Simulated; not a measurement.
# Ra (Im-3m, 1 atom in the cell): phonon inputs changed, part 2 of 2

Which inputs matter for the phonons of Ra (Im-3m, 1 atom in the cell), and which break the run?

DFT PBEsol, scalar-relativistic, plane waves, PAW.

So far, highest frequency on the path or at a solved wavevector (cm⁻¹): step 2 (response at finite wavevector) 58.4.

### Step 4. Test: a typed displacement of 0.03 Å

The change under test: a typed displacement of 0.03 Å. A short step drowns in force noise and a long one picks up anharmonic terms. Against the base run the input also has finite displacements, to which this key belongs, in place of linear response, in a 2×2×2 supercell.

input.yaml reads:

```yaml
crystal:
  lattice:
    - [-2.574, 2.574, 2.574]
    - [2.574, -2.574, 2.574]
    - [2.574, 2.574, -2.574]
  atoms:
    - { symbol: Ra, position: [0.0, 0.0, 0.0] }
kpoints:
  mp_grid: { grid: [12, 12, 12] }
hamiltonian:
  xc: pbesol
scf:
  occupations: { method: methfessel_paxton, width: 0.2 }
output:
  eigenvalues: true
phonons:
  method: fd
  supercell: [2, 2, 2]
  temperatures: { t_max: 400, t_step: 50 }
  qpath:
    path:
      - [[0.0, 0.0, 0.0], [0.5, -0.5, 0.5], [0.0, 0.0, 0.5], [0.0, 0.0, 0.0], [0.25, 0.25, 0.25], [0.5, -0.5, 0.5]]
      - [[0.25, 0.25, 0.25], [0.0, 0.0, 0.5]]
    npoints: 10
  amplitude: 0.03
```

Command:

```sh
$ dft run input.yaml --threads 8 --pin off --max-ram 16384MiB --backend cpu --events-out ev --progress --plain --runs-dir out
```

Numbers of over 12 decimals in the logs are rounded to 6 here.

Log:

```text
[...]
Crystal: 8 atoms, lattice volume = 545.727 Å³
Basis set: ecut = 540 eV, 15587 PW (Γ), exchange–correlation on 160×160×160 points (8 copies of the dense FFT grid, shifted against one another)
Bands: 106, of which v1, the nominal top of the filled ones, is band 80 counted from 1 (79 counted from 0)
Symmetry: 384 space group operations
k-points: 16 of 216
[...]
SCF iter   1: F=—  HF=-121483.107659 eV  |F-HF|=—  |Δ(HF+E_count)|=         —  Δρ=1.68e-7  dr2=2.05e-10  ethr=6.25e-12  ⟨swp⟩=3.0  Hψ=4309  notcnv=0
[...]
SCF iter   2: F=-121483.107659 eV  HF=-121483.107659 eV  |F-HF|=2.91e-11  |Δ(HF+E_count)|=  2.91e-11  S|Δr|=    0.00e0  Δρ=1.18e-7  dr2=1.05e-10  ethr=1.00e-12  ⟨swp⟩=3.0  Hψ=3685  notcnv=0
SCF 1 converged in 2 iterations: F = -121483.107659 eV  dr2 = 1.05e-10
[...]
Symmetry: 8 space group operations
k-points: 30 of 216 (time reversal used)
iter 1 solved again at ethr=5.22e-7 eV; its pass at ethr=3.10e-3 eV (dr2=8.36e-4 eV) is discarded
[...]
SCF iter   8: F=-121483.106986 eV  HF=-121483.106986 eV  |F-HF|=5.82e-11  |Δ(HF+E_count)|=  1.46e-10  S|Δr|=    0.00e0  Δρ=5.03e-8  dr2=1.85e-11  ethr=1.00e-12  ⟨swp⟩=5.6  Hψ=11155  notcnv=0
SCF 2 converged in 8 iterations: F = -121483.106986 eV  dr2 = 1.85e-11
[...]
SCF converged after 2 iterations
[...]
Free energy (F): -121483.107659 eV
[...]
Internal energy: -121483.102198 eV  (E = F + TS)
E sigma→0 (E₀):  -121483.106294 eV
Entropy (-TS):   -0.005461 eV (-0.683 meV/atom)
Fermi energy:    7.442132 eV
[...]
--- Band table (eV; the first three rows and the last of 16) ---
  k-point 0: bands = [... 76 lower, 6.3449, 6.3449, 6.3449, 6.9544, 6.9544, 8.2688, 8.2688, 8.2688, ... 22 higher]
  k-point 1: bands = [... 76 lower, 6.4402, 6.4402, 6.4873, 7.0303, 7.0517, 8.2825, 8.2825, 8.2825, ... 22 higher]
  k-point 2: bands = [... 76 lower, 6.6757, 6.6757, 6.8616, 7.2044, 7.3320, 8.2208, 8.2208, 8.2208, ... 22 higher]
  k-point 15: bands = [... 76 lower, 6.3828, 6.3828, 8.1673, 8.1673, 8.1673, 8.1673, 8.1673, 8.1673, ... 22 higher]
--- Phonons: 1 displaced member + reference (amplitude 0.03 Å, Σ member SCF iterations 8) ---
  symmetry images taken by strict's conditions (phonons.symmetry_images: auto; settled by no image being taken that strict refuses)
  ASR residual: 7.523e-6 → 0.000e0 eV/Å²; symmetrization residual: 6.661e-16 eV/Å²
  largest component of a force at the reference: 8.0e-29 eV/Å
  ASR residual per site (eV/Å²): 7.52e-6
  Γ frequencies (cm⁻¹): 0.00 0.00 0.00
[...]
```

Wall time 21 s (8 threads of Intel Xeon Platinum 8488C (Sapphire Rapids), shared host); peak memory 5.1 GiB.

This step gave:

```
atoms in the supercell                                  : 8
sum-rule residual before enforcement                    : 7.52e-6 eV/Å²
highest frequency on the path or at a solved wavevector : 58.4 cm⁻¹
mean frequency                                          : 40.3 cm⁻¹
Debye temperature (second moment)                       : 79 K
logarithmic mean frequency                              : 37.6 cm⁻¹
zero-point energy per atom                              : 7.5 meV
heat capacity at 300 K                                  : 24.85 J/(mol atoms K)
vibrational entropy at 300 K                            : 67.72 J/(mol atoms K)
```

With no gap, or one that is small against the smearing, the frequencies hang on the k mesh and the smearing, most of all near Kohn anomalies.

### Step 5. Test: shifted k mesh

The change under test: shifted k mesh. A shifted mesh samples other points and can lower the symmetry. Against the base run the input also has a 2×2×2 q mesh.

input.yaml, the sections that differ from step 4:

```yaml
kpoints:
  mp_grid: { grid: [12, 12, 12], shift: [0.5, 0.5, 0.5] }
phonons:
  method: dfpt
  qmesh: [2, 2, 2]
  temperatures: { t_max: 400, t_step: 50 }
  qpath:
    path:
      - [[0.0, 0.0, 0.0], [0.5, -0.5, 0.5], [0.0, 0.0, 0.5], [0.0, 0.0, 0.0], [0.25, 0.25, 0.25], [0.5, -0.5, 0.5]]
      - [[0.25, 0.25, 0.25], [0.0, 0.0, 0.5]]
    npoints: 10
# crystal, hamiltonian, scf, output: as in step 4
```

Log:

```text
[...]
Crystal: 1 atoms, lattice volume = 68.216 Å³
Basis set: ecut = 540 eV, 1961 PW (Γ), exchange–correlation on 80×80×80 points (8 copies of the dense FFT grid, shifted against one another)
Bands: 14, of which v1, the nominal top of the filled ones, is band 10 counted from 1 (9 counted from 0)
Symmetry: 48 space group operations
k-points: 68 of 1728
[...]
SCF iter   1: F=—  HF=-15185.395281 eV  |F-HF|=—  |Δ(HF+E_count)|=         —  Δρ=4.79e-3  dr2=2.35e-2  ethr=3.10e-3  ⟨swp⟩=6.3  Hψ=6085  notcnv=0
[...]
SCF iter   9: F=-15185.388919 eV  HF=-15185.388919 eV  |F-HF|=5.46e-12  |Δ(HF+E_count)|=  9.09e-12  S|Δr|=    0.00e0  Δρ=3.13e-8  dr2=6.06e-13  ethr=1.00e-12  ⟨swp⟩=6.4  Hψ=4440  notcnv=0
SCF 1 converged in 9 iterations: F = -15185.388919 eV  dr2 = 6.06e-13
[...]
SCF converged after 9 iterations
[...]
Free energy (F): -15185.388919 eV
[...]
Internal energy: -15185.388929 eV  (E = F + TS)
E sigma→0 (E₀):  -15185.388922 eV
Entropy (-TS):   0.000010 eV (0.010 meV/atom)
Fermi energy:    7.435645 eV
[...]
--- Band table (eV; the first three rows and the last of 68) ---
  k-point 0: bands = [... 6 lower, -4.9127, -4.8473, -4.8473, 4.4805, 9.3466, 9.3466, 9.7880, 10.8554]
  k-point 1: bands = [... 6 lower, -5.0292, -4.8822, -4.8489, 4.8825, 9.0109, 9.0196, 10.2066, 10.6738]
  k-point 2: bands = [... 6 lower, -5.1742, -4.9356, -4.8511, 5.4500, 8.6359, 8.7004, 10.7537, 10.8918]
  k-point 67: bands = [... 6 lower, -5.2610, -5.2528, -5.2528, 6.9893, 7.0063, 11.1772, 11.2137, 11.2137]
[...]
ASR residual: 6.156e-5 → 0.000e0 eV/Å²; symmetrization residual: 1.091e-11 eV/Å²
  ASR residual per site (eV/Å²): 6.16e-5
  Γ frequencies (cm⁻¹): 0.00 0.00 0.00
--- Phonons (arbitrary-q DFPT): 3 irreducible q on the 2×2×2 mesh ---
[...]
interpolated dispersion: 62 rows × 3 modes
[...]
```

Elapsed: 17 s, on 8 threads; peak memory 2.1 GiB.

This step gave:

```
sum-rule residual before enforcement                    : 6.16e-5 eV/Å²
highest frequency on the path or at a solved wavevector : 58.44 cm⁻¹
mean frequency                                          : 40.2 cm⁻¹
logarithmic mean frequency                              : 37.4 cm⁻¹
lowest mode on the q mesh (acoustic modes at Γ apart)   : 14.2 cm⁻¹
zero-point energy per atom                              : 7.48 meV
vibrational entropy at 300 K                            : 67.85 J/(mol atoms K)
```

Frequencies (cm⁻¹) solved at each irreducible wavevector; negative means imaginary. Frequencies by wavevector, by row:

```
q in reciprocal lattice units  star  mode 1  mode 2  mode 3
                        0 0 0     1       0       0       0
                     0 0 -0.5     6    14.2    43.2    58.4
               -0.5 -0.5 -0.5     1    58.4    58.4    58.4
```

With shifted k mesh the modes at the wavevectors that both meshes hold move by up to 1.0 cm⁻¹.

### Step 6. What came out

```
highest frequency, base (4×4×4)                           : 58.4 cm⁻¹
highest frequency, a typed displacement of 0.03 Å (2×2×2) : 58.4 cm⁻¹
highest frequency, shifted k mesh (2×2×2)                 : 58.4 cm⁻¹
```

In words: Of the tests that ran, the largest move (1.0 cm⁻¹) comes with shifted k mesh. With SCF threshold 1e-05 eV the modes at the wavevectors that both meshes hold move by less than 0.1 cm⁻¹, so here the doubtful setting does no harm at these points. With shifted k mesh the modes at the wavevectors that both meshes hold move by up to 1.0 cm⁻¹. The volume was held at that of the database entry and not relaxed, so the modes belong to a cell under -0.38 GPa at this level. With no gap, or one that is small against the smearing, the frequencies hang on the k mesh and the smearing, most of all near Kohn anomalies. Spin-orbit coupling is left out, which can matter for the heavy elements here. These are harmonic frequencies at zero temperature: anharmonic shifts, linewidths and thermal expansion are left out.

[Logs are printed without paths, hosts, clocks, repeated set-up lines and the standing remarks that a program may print on its own settings, such as how far it seeks lower states.]

[Hosts, paths, dates, database ids (printed as entryN), source tags and the programs' standing remarks are cut or masked in the printed files.]
